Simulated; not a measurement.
# Angle-resolved view of monolayer T-TaS2, part 2 of 3

Aim: the bands that angle-resolved photoemission would see on monolayer T-TaS2, and the vacuum level. The plain 1×1 cell leaves out the charge-density wave that the real sheet forms. Spin–orbit coupling is left out of the bands unless a step names it.

DFT, PBEsol, plane-wave PAW, scalar-relativistic; PAW set soft_1.

So far, work function, upper face (eV): step 2 (relaxing the atoms) 4.89.

## Step 3: Layer-resolved bands, DOS and potential

The main run: bands along the zone's path, the projected DOS and the planar potential.

Contents of input.yaml:

```yaml
crystal:
  lattice:
    - [3.3500000002, 0.0, 0.0]
    - [-1.6750000001, 2.9011851028, 0.0]
    - [0.0, 0.0, 17.93]
  atoms:
    - { symbol: S, position: [0.3333333333, 0.6666666667, 0.5842876708] }
    - { symbol: Ta, position: [0.0, 0.0, 0.5], spin: -0.6 }
    - { symbol: S, position: [0.6666666667, 0.3333333333, 0.4157123292] }
magnetization:
  spin_polarized: true
kpoints:
  mp_grid: { grid: [12, 12, 1] }
scf:
  occupations: { method: fermi_dirac, width: 0.02 }
  n_extra_bands: 8
hamiltonian:
  xc: pbesol
  pseudopotentials: { kind: paw, paw: { folder: soft_1 }, xc_functional: pbe }
output:
  forces: true
  write_potential: true
  volumetric_format: []
  dos:
    projected: true
    de: 0.05
    e_range: [-30, 12]
    method: { smearing: { sigma: 0.12, scheme: gaussian } }
  eigenstates:
    kpoints:
      - [0.33333333, 0.33333333, 0.0]
      - [0.31666667, 0.31666667, 0.0]
      - [0.3, 0.3, 0.0]
      - [0.28333333, 0.28333333, 0.0]
      - [0.26666667, 0.26666667, 0.0]
      - [0.25, 0.25, 0.0]
      # [... 40 more points ...]
      - [0.36666667, 0.26666667, 0.0]
      - [0.35, 0.3, 0.0]
    e_range: [-8.0, 6.0]
    unfold:
      supercell_matrix: [[1, 0, 0], [0, 1, 0], [0, 0, 1]]
      layers:
        axis: 3
        edges: [0.192623, 0.436784, 0.466537, 0.533463, 0.563216, 0.807377]
```

Started as:

```bash
$ dft run input.yaml --threads 4 --pin off --max-ram 11264MiB --backend cpu --events-out ev --progress --plain --runs-dir out
```

Numbers of over 12 decimals in the logs are rounded to 6 here.

The log of the run:

```text
[...]
Crystal: 3 atoms, lattice volume = 174.261 Å³
Basis set: ecut = 420 eV, 3455 PW (Γ), exchange–correlation on 48×48×240 points (8 copies of the dense FFT grid, shifted against one another)
Bands: 21, of which v1, the nominal top of the filled ones, is band 13 counted from 1 (12 counted from 0)
Symmetry: 12 space group operations
[...]
k-points: 19 of 144
[...]
Starting moments: Σ|m| = 0.6 μB on 1 of 3 sites
[...]
SCF iter   1: F=—  HF=-11581.076520 eV  |F-HF|=—  |Δ(HF+E_count)|=         —  Δρ=1.58e-2 (↑1.23e-2 ↓1.58e-2)  dr2=1.63e0  dr2_m=3.51e-2  M=-0.125 μB ∫|m|=0.140 μB  β_m=0.30  ethr=3.10e-3  ⟨swp⟩=10.9  Hψ=6277  notcnv=0
[...]
SCF iter  11: F=-11580.423906 eV  HF=-11580.423906 eV  |F-HF|=2.18e-11  |Δ(HF+E_count)|=   1.19e-9  Δρ=3.40e-8 (↑3.40e-8 ↓2.82e-8)  dr2=1.60e-12  dr2_m=1.10e-12  M=0.000 μB ∫|m|=0.000 μB  ethr=1.00e-12  ⟨swp⟩=15.9  Hψ=6089  notcnv=0
SCF 1 converged in 11 iterations: F = -11580.423906 eV  dr2 = 1.60e-12
[...]
NSCF: frozen V_eff on 48 k-points
SCF converged after 11 iterations
Magnetization: 0.0000 μB (12.5000 up, 12.5000 down)
Absolute magnetization: 0.0000 μB (∫|ρ↑−ρ↓|, with the PAW one-centre terms)
[...]
Per-site moments (μB) at R_I (Å): [(-1.3711868059287987e-7, 1.012500), (5.069907811329015e-7, 1.012500), (-1.3711868062500015e-7, 1.012500)]
Free energy (F): -11580.423906 eV
[...]
Internal energy: -11580.421267 eV  (E = F + TS)
E sigma→0 (E₀):  -11580.422587 eV
Entropy (-TS):   -0.002639 eV (-0.880 meV/atom)
Fermi energy:    0.068586 eV
[...]
--- Forces (eV/Å), atoms counted from 1 ---
  atom   1  S      0.00000000     0.00000000     0.17402866
  atom   2  Ta     0.00000000     0.00000000     0.00000000
  atom   3  S     -0.00000000    -0.00000000    -0.17402866
  max |Σ_I F_I| component: 0.00e0 eV/Å
--- Band table (eV; the first three rows and the last of 38) ---
  k-point 0 ↑: bands = [... 9 lower, -2.5968, -0.7038, -0.7038, 0.1091, 0.1091, 0.4796, 4.1632, 4.1632, ... 4 higher]
  k-point 1 ↑: bands = [... 9 lower, -2.3179, -1.5361, -1.1378, 0.1763, 0.5744, 0.7842, 3.7837, 4.1218, ... 4 higher]
  k-point 2 ↑: bands = [... 9 lower, -2.8793, -1.9929, -1.6822, -0.0847, 1.2037, 1.2776, 3.3967, 4.1033, ... 4 higher]
  k-point 18 ↓: bands = [... 9 lower, -3.5859, -3.5859, -3.4269, 1.3697, 1.7211, 1.7211, 4.4783, 4.4783, ... 4 higher]
```

It took 5.6 s on 4 threads of Arm Neoverse V2, shared host; peak memory 0.5 GiB; 21 s of CPU time.

Numbers from this step:

* free energy: -11580.4239 eV
* energy at zero smearing: -11580.4226 eV
* smearing term TS: 0.002639 eV
* Fermi energy: 0.06859 eV
* zero of energy: Fermi level
* share of occupied states in no projected shell: 0.0112 of the occupied states in the window
* DOS at the Fermi level: 1.663 states/eV/cell
* work function, upper face: 5.047 eV
* work function, lower face: 5.047 eV

A(k,E), total, spin up over k along the path and E. Zero: Fermi level.

Ten even steps from '0' (0.03 eV⁻¹) to '9' (3.54 eV⁻¹), each cell a mean:
```
520000311237984333464222331125
023211256554235423310000012320
001233211100000232000023320000
013333200000000000013544454200
331000231000000001465211123663
853100013200000156410000000037
135654333442114631000000000132
000124444578786200000000001200
000000011113532332100000022000
000000000004751001332211310000
000000000144135310011233100000
000001334540003566433333100000
000133124533333422353222320000
123311343101110120012333364321
975346532211211244322211124579
235862133346665323335665566532
123224422320002332442234432331
764347762000000024433322223357
444431113210001232232000000144
001000000123332100002200012310
000000000000000000000133321000
000000000000000000000000000000
```
Columns: k along the path (Å⁻¹) from 0 to 2.96; rows upwards: E (eV) from -7.7 to 4.47.

A(k,E), total, spin dn over k along the path and E. Zero: Fermi level.

Values in eV⁻¹, 12 rows by 16 columns, each cell a mean:
```
1.08 0.60 0.33 0.94 1.33 1.69 2.37 2.03 1.19 1.28 1.36 0.59 0.65 0.94 0.89 1.10
0.19 0.99 1.44 0.96 0.59 0.42 0.20 0.29 0.74 0.57 0.26 0.86 1.25 1.08 0.47 0.16
1.45 0.50 0.27 0.71 0.69 0.17 0.12 0.13 0.29 1.24 1.59 1.00 0.59 0.79 1.45 1.66
1.21 1.59 1.43 1.05 1.25 1.47 0.75 1.23 1.61 0.64 0.16 0.09 0.07 0.09 0.42 1.01
0.09 0.14 0.39 0.81 0.92 1.27 2.22 1.61 0.95 0.63 0.20 0.12 0.11 0.53 0.59 0.10
0.06 0.07 0.09 0.16 0.24 0.98 1.64 1.47 0.57 0.52 0.86 0.91 0.91 0.45 0.08 0.06
0.11 0.18 0.69 0.93 1.58 1.69 0.63 1.10 1.75 1.66 1.48 1.06 1.05 0.56 0.16 0.11
1.56 1.17 0.92 1.58 1.16 0.38 0.63 0.44 0.79 0.61 0.62 0.97 0.95 1.43 1.37 1.52
1.27 2.15 2.01 1.00 1.02 1.48 1.61 1.59 1.15 1.41 1.52 1.69 1.74 1.74 2.08 1.32
2.06 1.28 1.58 1.90 1.25 0.34 0.15 0.20 0.77 1.52 1.31 0.96 0.93 0.95 1.07 2.01
0.64 0.85 0.42 0.17 0.48 0.82 0.83 0.83 0.73 0.33 0.67 0.71 0.28 0.47 0.87 0.67
0.06 0.07 0.05 0.04 0.05 0.07 0.10 0.08 0.05 0.05 0.06 0.27 0.70 0.52 0.14 0.07
```
Columns: k along the path (Å⁻¹) from 0 to 2.96; rows upwards: E (eV) from -7.7 to 4.47.

A(k,E), top over k along the path and E. Zero: Fermi level.

Ten even steps from '_' (0.02 eV⁻¹) to '@' (2.19 eV⁻¹), each cell a mean:
```
--..________::..__..--##@@##==--::::--==--....::::::..__..--
__..::....__..==++++==--::--==--::::::..____________..::..__
______....::........__________..::..________________________
__________....__________________________....________________
....__________..____________________::::..____________..::..
--::..__________....__________..----::__________________..--
__..::----::::::::::::..__..----..______________________..__
________..::::::::::--==--==--..____________________....____
______________________..::..........______________....______
______________________==%%++..____....::........::..________
__________________..====..--==::..______....::::____________
__________..--====++==______--==****==----------..__________
______..----..::==++----::----==::::==++==::::::==::________
..::==--....--==--..____....__..::____..::--------**==--::..
@@##==--==**==::................----::::..........::==++##@@
::--++%%**....::::..::--------....----::==++++====++++++--::
..::--....----....::..______..::::..--==::::--====--::--::..
##++------++++==::______________..----------::::::------++##
====------..__..::::..______..::::::::::..____________..--==
____..____________..::::::::::..________::::______..::::..__
__________________________________________..::::::::..______
____________________________________________________________
```
Columns: k along the path (Å⁻¹) from 0 to 2.96; rows upwards: E (eV) from -7.7 to 4.47.

A(k,E), middle over k along the path and E. Zero: Fermi level.

Values in eV⁻¹, 12 rows by 16 columns, each cell a mean:
```
0.88 0.45 0.25 0.64 0.86 0.97 1.15 1.07 0.74 0.85 0.91 0.40 0.41 0.62 0.64 0.90
0.18 1.16 1.51 0.78 0.40 0.26 0.10 0.16 0.50 0.40 0.24 1.04 1.75 1.44 0.54 0.16
1.57 0.60 0.30 0.73 0.59 0.11 0.07 0.08 0.22 1.15 1.77 1.39 0.92 1.16 1.84 1.81
1.29 1.47 1.24 0.87 0.97 1.08 0.48 0.86 1.27 0.57 0.15 0.09 0.07 0.09 0.38 1.07
0.09 0.12 0.34 0.70 0.74 1.01 1.83 1.31 0.73 0.48 0.14 0.08 0.07 0.35 0.46 0.09
0.04 0.04 0.05 0.07 0.10 0.33 0.33 0.41 0.24 0.33 0.59 0.57 0.55 0.27 0.05 0.04
0.05 0.07 0.18 0.22 0.48 0.50 0.19 0.32 0.51 0.49 0.44 0.29 0.26 0.17 0.07 0.05
0.59 0.41 0.30 0.59 0.44 0.19 0.27 0.21 0.30 0.25 0.22 0.35 0.38 0.48 0.49 0.57
0.58 0.87 0.87 0.40 0.54 1.05 1.23 1.18 0.76 0.60 0.73 0.81 0.84 0.84 0.87 0.60
0.69 0.55 0.76 1.14 0.87 0.24 0.11 0.14 0.53 0.99 0.59 0.34 0.27 0.28 0.36 0.66
0.18 0.26 0.16 0.10 0.36 0.63 0.63 0.64 0.55 0.23 0.38 0.32 0.12 0.18 0.30 0.20
0.02 0.02 0.02 0.02 0.03 0.05 0.07 0.06 0.04 0.03 0.03 0.12 0.29 0.21 0.05 0.02
```
Columns: k along the path (Å⁻¹) from 0 to 2.96; rows upwards: E (eV) from -7.7 to 4.47.

Peaks of A(k,E) at the labelled points: for each region the eleven nearest the zero at most, each over 6 % of that point's highest, and the highest may be left out; weight and spread sum the levels within three half widths or 0.3 eV, so near peaks share levels. Peaks of the spectral function, the first 40 of 62 rows:

```tsv
point	weight on	E (eV)	A (1/eV)	weight near the peak	rms spread of levels (eV)
K	total	-5.42	10.62	6	0.078
K	total	-3.64	10.71	6	0.075
K	total	1.32	5.651	6	0.166
K	total	1.64	9.166	6	0.166
K	total	4.4	8.496	4	0
K	top	-5.42	2.919	1.688	0.08
K	top	-3.62	3.187	1.863	0.078
K	top	1.66	1.397	0.758	0.128
K	top	4.4	1.555	0.732	0
K	middle	-5.4	1.817	0.942	0.065
K	middle	-3.66	2.553	1.244	0.041
K	middle	1.32	3.244	3.245	0.169
K	middle	1.64	4.749	3.245	0.169
K	middle	4.4	3.518	1.655	0
Γ	total	-6.34	4.303	2	0
Γ	total	-4	8.591	4	0
Γ	total	-2.66	4.452	2	0
Γ	total	-0.78	8.875	4	0
Γ	total	0.04	9.419	6	0.175
Γ	total	0.4	5.672	6	0.175
Γ	total	4.1	9.572	6	0.157
Γ	total	4.42	6.702	8	0.268
Γ	top	-6.34	1.04	0.484	0
Γ	top	-4	1.453	0.671	0
Γ	top	-2.66	1.318	0.6	0
Γ	top	-0.78	3.216	1.495	0
Γ	top	0.04	0.88	0.746	0.181
Γ	top	0.4	1.111	0.746	0.181
Γ	top	4.1	2.771	1.82	0.161
Γ	top	4.42	2.152	2.486	0.269
Γ	middle	-6.34	1.66	0.773	0
Γ	middle	-4	3.347	1.568	0
Γ	middle	-2.66	0.597	0.251	0
Γ	middle	-0.76	0.518	0.155	0
Γ	middle	0.04	4.833	2.697	0.144
Γ	middle	4.1	2.905	1.42	0.078
M	total	-6.92	4.309	2	0
M	total	-4.9	4.752	2	0
M	total	-4.4	5.171	4	0.205
M	total	-4	4.988	4	0.205
```

The DOS has structure finer than the step of the table below, so its rows give means over 1 eV, whole bins alone (the curve runs from -16.6 to 5.08 eV). Peaks (eV: height): total -13.2: 5.28, -5.1: 4.38, -4.3: 3.83, -3.9: 6.78; S 3p -5.1: 3.12, -3.9: 4.23, -2.8: 2.83, -2.1: 2.42; Ta 5d -3.9: 2.24, 1.7: 1.95, 2.3: 2.59, 2.8: 2.33; S 3s -13.2: 4.21; Ta 6s -14.5: 0.248, -14.1: 0.263, -13.7: 0.268, 4.9: 0.373.

* holds the states left over by the projection beside any projected weight of its own. DOS against E, zero at the Fermi level; means over each step; values in states/eV/cell:

```tsv
E (eV)	total	S 3p	Ta 5d	S 3s	Ta 6s	Ta 6p*
-16	0	0	0	0	0	0
-15	0.177	0.00425	1.9e-4	0.0982	0.0737	4.6e-4
-14	0.715	0.0245	0.0305	0.467	0.186	0.00539
-13	3.09	0.0487	0.429	2.49	0.0863	0.0261
-12	0.0230	3.7e-4	6.7e-4	0.0215	1.1e-4	3.0e-4
-11	0	0	0	0	0	0
-10	0	0	0	0	0	0
-9	0	0	0	0	0	0
-8	0	0	0	0	0	0
-7	0.328	0.183	0.0896	0.00647	0.0454	0.00418
-6	1.48	0.840	0.390	0.0901	0.135	0.0209
-5	2.60	1.76	0.653	0.0651	0.0610	0.0562
-4	3.67	2.32	1.13	0.130	0.0299	0.0602
-3	2.19	1.75	0.307	0.0646	0.0179	0.0517
-2	1.60	1.37	0.183	0.0189	0.00342	0.0310
-1	0.634	0.254	0.344	0.0131	0.00657	0.0160
0	1.29	0.352	0.873	0.0130	0.00780	0.0404
1	1.43	0.486	0.889	0.00211	0.00911	0.0496
2	1.83	0.353	1.39	0.00496	0.0331	0.0546
3	1.45	0.241	1.03	0.0283	0.0635	0.0862
4	2.22	0.769	1.05	0.0921	0.0121	0.301
```

This run's widths, added to any smearing of the DOS itself: Gaussian 0.45 eV, Lorentzian 0.2 eV. Intensity against binding energy, zero at the Fermi level; values in % of the maximum within 13 eV:

```tsv
binding energy (eV)	21.2 eV	40.8 eV	900 eV	1486.7 eV	5950 eV
-1	1.05	1.22	0.700	0.730	0.585
0	17.6	24.7	11.3	13.2	11.4
1	19.9	24.9	12.9	14.1	11.6
2	36.4	20.8	23.0	17.5	9.24
3	44.3	29.0	29.4	23.6	14.2
4	99.0	99.0	65.7	63.6	47.3
5	62.8	55.2	41.9	38.2	27.5
6	34.1	33.7	25.0	24.0	19.9
7	8.11	8.05	5.70	5.55	4.72
8	0.976	1.03	0.828	0.792	0.656
9	0.498	0.636	0.584	0.563	0.492
10	0.316	0.591	0.643	0.629	0.586
11	0.222	0.869	1.11	1.10	1.08
12	-	3.38	4.96	4.91	4.92
13	-	75.9	104	104	104
14	-	13.1	22.3	22.2	24.3
15	-	2.49	4.72	4.70	5.50
16	-	0.488	0.703	0.699	0.730
```

Maxima picked by a test of local sharpness, so broad peaks and shoulders can be missing; peaks within 0.45 eV of a curve's cut are left out. Valence peaks, by row:

```tsv
photon energy (eV)	binding energy (eV)	height (% of the maximum within 13 eV)	main shell	its share (%)
21.2	5.2	67.62	S 3p	54.44
21.2	3.95	100	Ta 5d	53.39
21.2	2.65	54.14	S 3p	72.78
21.2	0.5	31.18	Ta 5d	79.06
40.8	13.15	82.41	S 3s	57.29
40.8	5.2	60.05	Ta 5d	82.72
40.8	3.95	100	Ta 5d	86.78
40.8	2.65	34.08	Ta 5d	69.24
40.8	0.45	42.16	Ta 5d	95.67
900	13.15	110.9	S 3s	86.76
900	5.2	45.34	S 3p	49.26
900	3.95	66.38	Ta 5d	50.03
900	2.65	35.64	S 3p	67.08
900	0.5	19.98	Ta 5d	76.76
1487	13.15	111.4	S 3s	83.36
1487	5.2	41.56	Ta 5d	59.12
1487	3.95	64.17	Ta 5d	66.88
1487	2.65	28.2	S 3p	49.06
1487	0.45	22.89	Ta 5d	87.16
5950	13.15	111.5	S 3s	83.8
5950	5.25	30.25	Ta 5d	73.43
5950	3.95	47.66	Ta 5d	81.25
5950	2.65	16.54	Ta 5d	63.67
5950	0.45	19.43	Ta 5d	92.64
```

From the Fermi level. Table of planar mean, electrostatic potential by z:

```tsv
z (Å)	planar mean, electrostatic potential (eV)
0.0	5.05
0.5	5.05
1.0	5.05
1.5	5.05
2.0	5.05
2.5	5.05
3.0	5.05
3.5	5.05
4.0	5.05
4.5	5.04
5.0	5.03
5.5	4.96
6.0	4.60
6.5	2.75
7.0	-4.30
7.5	-8.08
8.0	-7.60
8.5	-11.3
9.0	-15.5
9.5	-10.3
10.0	-7.83
10.5	-7.86
11.0	-3.12
11.5	3.26
12.0	4.69
12.5	4.97
13.0	5.03
13.5	5.04
14.0	5.05
14.5	5.05
15.0	5.05
15.5	5.05
16.0	5.05
16.5	5.05
17.0	5.05
17.5	5.05
```

(Part 2 of 3 ends here.)

[Logs are printed without paths, hosts, clocks, repeated set-up lines and the standing remarks that a program may print on its own settings, such as how far it seeks lower states.]

[Hosts, paths, dates, database ids (printed as entryN), source tags and the programs' standing remarks are cut or masked in the printed files.]

[Maps of the electrostatic potential energy from the program leave out the sawtooth potential of an applied field or a dipole correction, so their vacuum need not be flat; work functions include it.]
